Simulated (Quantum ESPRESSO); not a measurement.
# Mn3SnN: parallel and opposed starts, part 2 of 2

Does Mn3SnN prefer parallel or opposed moments, or none?

Quantum ESPRESSO 7.5; PBE; plane waves with GBRV 1.5 PBE potentials, no spin-orbit coupling.

So far, absolute magnetization (μB): step 2 (run 1 (ferro +++)) 8.90.

### Step 3. Run 2, typed as ferri ++−

The input, pw.py:

```python
from ase import Atoms
from ase.calculators.espresso import Espresso, EspressoProfile

atoms = Atoms(['Mn', 'Mn', 'Mn', 'Sn', 'N'],
    cell=[[4.06, 0.0, 0.0],
         [0.0, 4.06, 0.0],
         [0.0, 0.0, 4.06]],
    scaled_positions=[[0.0, 0.5, 0.5],
         [0.5, 0.0, 0.5],
         [0.5, 0.5, 0.0],
         [0.0, 0.0, 0.0],
         [0.5, 0.5, 0.5]],
    pbc=True,
    magmoms=[3.5, 3.5, -3.5, 0.0, 0.0])
input_data = {
    'control': {'calculation': 'scf', 'prefix': 'pwscf', 'outdir': './tmp', 'disk_io': 'nowf', 'tprnfor': True, 'tstress': True},
    'system': {'ecutwfc': 40.0, 'ecutrho': 280.0, 'nbnd': 44, 'occupations': 'smearing', 'smearing': 'fd', 'degauss': 0.00734986, 'nspin': 2},
    'electrons': {'conv_thr': 1e-08, 'electron_maxstep': 150, 'mixing_beta': 0.3},
}
atoms.calc = Espresso(
    profile=EspressoProfile(command='mpirun -n 2 pw.x -nk 2', pseudo_dir='pseudo'),
    pseudopotentials={'N': 'n_pbe_v1.2.uspp.F.UPF', 'Sn': 'sn_pbe_v1.4.uspp.F.UPF', 'Mn': 'mn_pbe_v1.5.uspp.F.UPF'},
    input_data=input_data,
    kpts=(8, 8, 8),
    koffset=(0, 0, 0))
atoms.get_potential_energy()
energy = atoms.calc.results['free_energy']
print(f'free energy: {energy:.6f} eV')
print('site moments (muB):', atoms.get_magnetic_moments().round(3))
```

The input, espresso.pwi:

```
&CONTROL
   calculation      = 'scf'
   tstress          = .true.
   tprnfor          = .true.
   outdir           = './tmp'
   prefix           = 'pwscf'
   disk_io          = 'nowf'
   pseudo_dir       = 'pseudo'
/
&SYSTEM
   nbnd             = 44
   ecutwfc          = 40.0
   ecutrho          = 280.0
   occupations      = 'smearing'
   degauss          = 0.00734986
   smearing         = 'fd'
   nspin            = 2
   starting_magnetization(1) = 3.5
   starting_magnetization(2) = -3.5
   starting_magnetization(3) = 0.0
   starting_magnetization(4) = 0.0
   ntyp             = 4
   nat              = 5
   ibrav            = 0
/
&ELECTRONS
   electron_maxstep = 150
   conv_thr         = 1e-08
   mixing_beta      = 0.3
/
&IONS
/
&CELL
/
&FCP
/
&RISM
/
ATOMIC_SPECIES
Mn  54.938044 mn_pbe_v1.5.uspp.F.UPF
Mn1 54.938044 mn_pbe_v1.5.uspp.F.UPF
Sn  118.71 sn_pbe_v1.4.uspp.F.UPF
N  14.007 n_pbe_v1.2.uspp.F.UPF

K_POINTS automatic
8 8 8  0 0 0

CELL_PARAMETERS angstrom
4.06000000000000 0.00000000000000 0.00000000000000
0.00000000000000 4.06000000000000 0.00000000000000
0.00000000000000 0.00000000000000 4.06000000000000

ATOMIC_POSITIONS angstrom
Mn  0.0000000000 2.0300000000 2.0300000000  
Mn  2.0300000000 0.0000000000 2.0300000000  
Mn1 2.0300000000 2.0300000000 0.0000000000  
Sn  0.0000000000 0.0000000000 0.0000000000  
N  2.0300000000 2.0300000000 2.0300000000
```

Launch:

```bash
OMP_NUM_THREADS=1 python3 pw.py > pw.log
```

What it wrote:

```text
[banner, memory and clock lines left out]
free energy: -11062.335610 eV
site moments (muB): [ 2.66   2.66  -2.627 -0.038 -0.03 ]

--- espresso.pwo ---
Program PWSCF v.7.5 starts

Warning: card &CELL ignored
Warning: card &FCP ignored
Warning: card &RISM ignored

     Message from routine setup:
     using ibrav=0 with symmetry is DISCOURAGED, use correct ibrav instead

     bravais-lattice index     =            0
     lattice parameter (alat)  =       7.6723  a.u.
     unit-cell volume          =     451.6216 (a.u.)^3
     number of atoms/cell      =            5
     number of atomic types    =            4
     number of electrons       =        64.00
     number of Kohn-Sham states=           44
     kinetic-energy cutoff     =      40.0000  Ry
     charge density cutoff     =     280.0000  Ry
     scf convergence threshold =      1.0E-08
     mixing beta               =       0.3000
     number of iterations used =            8  plain     mixing
     Exchange-correlation= SLA  PW   PBE  PBE
                           (   1   4   3   4   0   0   0)

     celldm(1)=   7.672288  celldm(2)=   0.000000  celldm(3)=   0.000000
     celldm(4)=   0.000000  celldm(5)=   0.000000  celldm(6)=   0.000000

     crystal axes: (cart. coord. in units of alat)
               a(1) = (   1.000000   0.000000   0.000000 )
               a(2) = (   0.000000   1.000000   0.000000 )
               a(3) = (   0.000000   0.000000   1.000000 )

     reciprocal axes: (cart. coord. in units 2 pi/alat)
               b(1) = (  1.000000  0.000000  0.000000 )
               b(2) = (  0.000000  1.000000  0.000000 )
               b(3) = (  0.000000  0.000000  1.000000 )

     PseudoPot. # 1 for Mn read from file:
     mn_pbe_v1.5.uspp.F.UPF
     Pseudo is Ultrasoft + core correction, Zval = 15.0

     PseudoPot. # 2 for Mn read from file:
     mn_pbe_v1.5.uspp.F.UPF
     Pseudo is Ultrasoft + core correction, Zval = 15.0

     PseudoPot. # 3 for Sn read from file:
     sn_pbe_v1.4.uspp.F.UPF
     Pseudo is Ultrasoft + core correction, Zval = 14.0

     PseudoPot. # 4 for N  read from file:
     n_pbe_v1.2.uspp.F.UPF
     Pseudo is Ultrasoft + core correction, Zval =  5.0

     atomic species   valence    mass     pseudopotential
     Mn               15.00    54.93804     Mn( 1.00)
     Mn1              15.00    54.93804     Mn( 1.00)
     Sn               14.00   118.71000     Sn( 1.00)
     N                 5.00    14.00700     N ( 1.00)

     Starting magnetic structure
     atomic species   magnetization
     Mn              0.233
     Mn1            -0.233
     Sn              0.000
     N               0.000

     16 Sym. Ops., with inversion, found

   Cartesian axes

     site n.     atom                  positions (alat units)
         1        Mn     tau(   1) = (   0.0000000   0.5000000   0.5000000  )
         2        Mn     tau(   2) = (   0.5000000   0.0000000   0.5000000  )
         3        Mn1    tau(   3) = (   0.5000000   0.5000000   0.0000000  )
         4        Sn     tau(   4) = (   0.0000000   0.0000000   0.0000000  )
         5        N      tau(   5) = (   0.5000000   0.5000000   0.5000000  )

     number of k points=    75  Fermi-Dirac smearing, width (Ry)=  0.0073
                       cart. coord. in units 2pi/alat
        k(    1) = (   0.0000000   0.0000000   0.0000000), wk =   0.0019531
        k(    2) = (   0.0000000   0.0000000   0.1250000), wk =   0.0039062
        k(    3) = (   0.0000000   0.0000000   0.2500000), wk =   0.0039062
        k(    4) = (   0.0000000   0.0000000   0.3750000), wk =   0.0039062
        k(    5) = (   0.0000000   0.0000000  -0.5000000), wk =   0.0019531
        [... 70 further k-points ...]

     Dense  grid:    35729 G-vectors     FFT dimensions: (  45,  45,  45)

     Smooth grid:    15515 G-vectors     FFT dimensions: (  32,  32,  32)

     Check: negative core charge=   -0.000048
     Generating pointlists ...
     new r_m :   0.2063 (alat units)  1.5824 (a.u.) for type    1
     new r_m :   0.2063 (alat units)  1.5824 (a.u.) for type    2
     new r_m :   0.2917 (alat units)  2.2379 (a.u.) for type    3
     new r_m :   0.2063 (alat units)  1.5824 (a.u.) for type    4

     Initial potential from superposition of free atoms

     starting charge      61.4997, renormalised to      64.0000
     Starting wfcs are   52 randomized atomic wfcs

     Self-consistent Calculation

     iteration #  1     ecut=    40.00 Ry     beta= 0.30
     Davidson diagonalization with overlap
     ethr =  1.00E-02,  avg # of iterations =  2.8

     total energy              =    -811.27342475 Ry
     estimated scf accuracy    <       7.53461689 Ry

     total magnetization       =     1.75 Bohr mag/cell
     absolute magnetization    =     6.94 Bohr mag/cell

     iteration #  2     ecut=    40.00 Ry     beta= 0.30
     Davidson diagonalization with overlap
     ethr =  1.00E-02,  avg # of iterations =  2.3

     total energy              =    -812.79487075 Ry
     estimated scf accuracy    <       1.82751813 Ry

     total magnetization       =     2.78 Bohr mag/cell
     absolute magnetization    =     8.64 Bohr mag/cell

     [... further iterations left out ...]

     iteration # 14     ecut=    40.00 Ry     beta= 0.30
     Davidson diagonalization with overlap
     ethr =  2.36E-10,  avg # of iterations =  2.2

     total energy              =    -813.06674177 Ry
     estimated scf accuracy    <       0.00000004 Ry

     total magnetization       =     2.99 Bohr mag/cell
     absolute magnetization    =     9.53 Bohr mag/cell

     iteration # 15     ecut=    40.00 Ry     beta= 0.30
     Davidson diagonalization with overlap
     ethr =  6.47E-11,  avg # of iterations =  2.2

     Magnetic moment per site  (integrated on atomic sphere of radius R)
     atom   1 (R=0.206)  charge= 12.2370  magn=  2.6596
     atom   2 (R=0.206)  charge= 12.2370  magn=  2.6596
     atom   3 (R=0.206)  charge= 12.2344  magn= -2.6273
     atom   4 (R=0.292)  charge= 11.9335  magn= -0.0378
     atom   5 (R=0.206)  charge=  4.4220  magn= -0.0300

     End of self-consistent calculation

     Number of k-points >= 100: set verbosity='high' to print the bands.

     the Fermi energy is    15.7246 ev

!    total energy              =    -813.06674180 Ry
     estimated scf accuracy    <          7.4E-09 Ry
     smearing contrib. (-TS)   =      -0.00969697 Ry
     internal energy E=F+TS    =    -813.05704483 Ry

     The total energy is F=E-TS. E is the sum of the following terms:
     one-electron contribution =    -346.49679567 Ry
     hartree contribution      =     211.68430958 Ry
     xc contribution           =    -128.46849771 Ry
     ewald contribution        =    -549.77606103 Ry

     total magnetization       =     2.99 Bohr mag/cell
     absolute magnetization    =     9.53 Bohr mag/cell

     convergence has been achieved in  15 iterations

     Forces acting on atoms (cartesian axes, Ry/au):

     atom    1 type  1   force =     0.00000000    0.00000000    0.00000000
     atom    2 type  1   force =     0.00000000    0.00000000    0.00000000
     atom    3 type  2   force =     0.00000000    0.00000000    0.00000000
     atom    4 type  3   force =     0.00000000    0.00000000    0.00000000
     atom    5 type  4   force =     0.00000000    0.00000000    0.00000000

     Total force =     0.000000     Total SCF correction =     0.000000

     Computing stress (Cartesian axis) and pressure

          total   stress  (Ry/bohr**3)                   (kbar)     P=      -42.56
  -0.00033365   0.00000000   0.00000000          -49.08        0.00        0.00
   0.00000000  -0.00033365   0.00000000            0.00      -49.08        0.00
   0.00000000   0.00000000  -0.00020074            0.00        0.00      -29.53
```

Run time: 99 s. Hardware: 2 MPI ranks of Intel Xeon Platinum 8488C (Sapphire Rapids), shared host; peak memory 0.57 GiB.

Spin moment in the atom's sphere by atom:

```
atom  spin moment in the atom's sphere (μB)
 Mn1                                   2.66
 Mn2                                   2.66
 Mn3                                  -2.63
 Sn4                                  -0.04
  N5                                  -0.03
```

Numbers from this step:

| Item | Value |
| --- | --- |
| smearing term TS | 0.1319 eV |
| pressure | -4.256 GPa |
| magnetization | 2.987 μB |
| absolute magnetization | 9.534 μB |
| final state | ferrimagnetic |

### Step 4. Run 3, typed as no spin polarisation

pw.py, as its differences from that of step 3:

```diff
@@ -12,7 +12,6 @@
          [0.5, 0.5, 0.5]],
-    pbc=True,
-    magmoms=[3.5, 3.5, -3.5, 0.0, 0.0])
+    pbc=True)
 input_data = {
     'control': {'calculation': 'scf', 'prefix': 'pwscf', 'outdir': './tmp', 'disk_io': 'nowf', 'tprnfor': True, 'tstress': True},
-    'system': {'ecutwfc': 40.0, 'ecutrho': 280.0, 'nbnd': 44, 'occupations': 'smearing', 'smearing': 'fd', 'degauss': 0.00734986, 'nspin': 2},
+    'system': {'ecutwfc': 40.0, 'ecutrho': 280.0, 'nbnd': 42, 'occupations': 'smearing', 'smearing': 'fd', 'degauss': 0.00734986},
     'electrons': {'conv_thr': 1e-08, 'electron_maxstep': 150, 'mixing_beta': 0.3},
@@ -28,2 +27 @@
 print(f'free energy: {energy:.6f} eV')
-print('site moments (muB):', atoms.get_magnetic_moments().round(3))
```

Launch:

```bash
OMP_NUM_THREADS=1 python3 pw.py > pw.log
```

What it wrote:

```text
     [... lines left out ...]
free energy: -11061.109542 eV
--- espresso.pwo ---
Program PWSCF v.7.5 starts
     [... lines left out ...]
     number of atoms/cell      =            5
     [... lines left out ...]
     number of electrons       =        64.00
     number of Kohn-Sham states=           42
     kinetic-energy cutoff     =      40.0000  Ry
     charge density cutoff     =     280.0000  Ry
     scf convergence threshold =      1.0E-08
     [... lines left out ...]
     48 Sym. Ops., with inversion, found
     [... lines left out ...]
     number of k points=    35  Fermi-Dirac smearing, width (Ry)=  0.0073
     [... lines left out ...]
     iteration # 12     ecut=    40.00 Ry     beta= 0.30
     [... lines left out ...]
     the Fermi energy is    15.3605 ev
!    total energy              =    -812.97662747 Ry
     estimated scf accuracy    <          3.1E-09 Ry
     smearing contrib. (-TS)   =      -0.02184433 Ry
     [... lines left out ...]
     convergence has been achieved in  12 iterations
     [... lines left out ...]
     Total force =     0.000000     Total SCF correction =     0.000000
     [... lines left out ...]
          total   stress  (Ry/bohr**3)                   (kbar)     P=     -252.24
     [... lines left out ...]
```

Elapsed: 23 s, on 2 MPI ranks; peak memory 0.3 GiB.

Numbers from this step:

```yaml
smearing_term_ts: 0.2972 eV
pressure: -25.22 GPa
final_state: non-magnetic (no spin polarisation)
```

### Step 5. An input with a fault

One input was spoiled on purpose, to see how the program answers.

The input, pw.in:

```
&CONTROL
  calculation = 'scf'
  prefix = 'pwscf'
  outdir = './tmp'
  pseudo_dir = './pseudo'
  disk_io = 'nowf'
  tprnfor = .true.
  tstress = .true.
/
&SYSTEM
  ibrav = 0
  nat = 5
  ntyp = 4
  ecutwfc = 40
  ecutrho = 280
  nbnd = 47
  occupations = 'smearing'
  smearing = 'fd'
  degauss = 0.00734986
  nspin = 2
  starting_magnetization(1) = 0.2333
  starting_magnetization(2) = 0
  starting_magnetization(3) = 0
/
&ELECTRONS
  conv_thr = 1d-08
  electron_maxstep = 60
  mixing_beta = 0.3
/
ATOMIC_SPECIES
Mn     54.9380 mn_pbe_v1.5.uspp.F.UPF
Sn    118.7100 sn_pbe_v1.4.uspp.F.UPF
N      14.0070 n_pbe_v1.2.uspp.F.UPF
CELL_PARAMETERS angstrom
   4.0600000000    0.0000000000    0.0000000000
   0.0000000000    4.0600000000    0.0000000000
   0.0000000000    0.0000000000    4.0600000000
ATOMIC_POSITIONS crystal
Mn      0.0000000000    0.5000000000    0.5000000000
Mn      0.5000000000    0.0000000000    0.5000000000
Mn      0.5000000000    0.5000000000    0.0000000000
Sn      0.0000000000    0.0000000000    0.0000000000
N       0.5000000000    0.5000000000    0.5000000000
K_POINTS automatic
8 8 8 0 0 0
```

Launch:

```bash
OMP_NUM_THREADS=1 mpirun -n 2 pw.x -nk 2 -in pw.in > pw.out
```

What it wrote:

```text
     [... lines left out ...]
Program PWSCF v.7.5 starts
     Error in routine  card_atomic_species (5010):
     cannot read atomic specie from: CELL_PARAMETERS angstrom
 %%%%%%%%%%%%%%%%%%%%%%%%%%%%%%%%%%%%%%%%%%%%%%%%%%%%%%%%%%%%%%%%%%%%%%%%%%%%%%
     stopping ...
```

The job ended after 0.64 s (2 MPI ranks; peak memory 0.05 GiB).

The input was rejected at the start.

The program's message: “card_atomic_species (5010): cannot read atomic specie from: CELL_PARAMETERS angstrom”

The fault put into the input: a wrong number of types.

### Step 6. Energies of the orders

An order is kept where moments of 0.15 μB or more survive with the typed signs; meshes match where a doubled cell samples the same k points as the first cell.

Ferrimagnetic means that a moment over 0.15 μB on a transition or rare-earth metal, induced ones included, opposes the net moment. Orders:

```
               start    final state  typed order kept  energy over the lowest (meV a seeded atom)  largest site moment (μB)  net moment (μB a cell of the first run)  mesh matched  CPU time (s)
           ferro +++  ferromagnetic               yes                                       161.8                     2.509                                    8.312           yes         102.6
           ferri ++-  ferrimagnetic               yes                                           0                      2.66                                    2.987           yes         197.9
no spin polarisation   non-magnetic                 -                                       408.7                         0                                        0           yes         45.75
```

### Step 7. Results

| Property | Result |
| --- | --- |
| lowest state found | ferrimagnetic (from ferri ++-) |
| largest site moment | 2.66 μB |
| next state with moments | ferromagnetic, 162 meV a seeded atom higher |
| state without moments | 409 meV a seeded atom higher |

Only these 3 starts were compared; other wavevectors, canted and longer-period orders were not. Energies are free energies at an electronic temperature of 1160 K, which lowers moments and differences where the moments are itinerant. No Hubbard term acts here. In such compounds local and semilocal functionals without one often delocalise the d electrons, and can shrink or lose moments and miss the size, sign and order of the couplings.

[Logs and program files are shortened in this print: banners, set-up blocks, solver, clock and traceback lines can be left out without a mark of their own.]

[Logs are printed without paths, hosts, clocks, repeated set-up lines and the standing remarks that a program may print on its own settings, such as how far it seeks lower states.]

[Hosts, paths, dates, database ids (printed as entryN), source tags and the programs' standing remarks are cut or masked in the printed files.]

[Where a cell is said to come from a database of computed structures, the database is the Materials Project.]
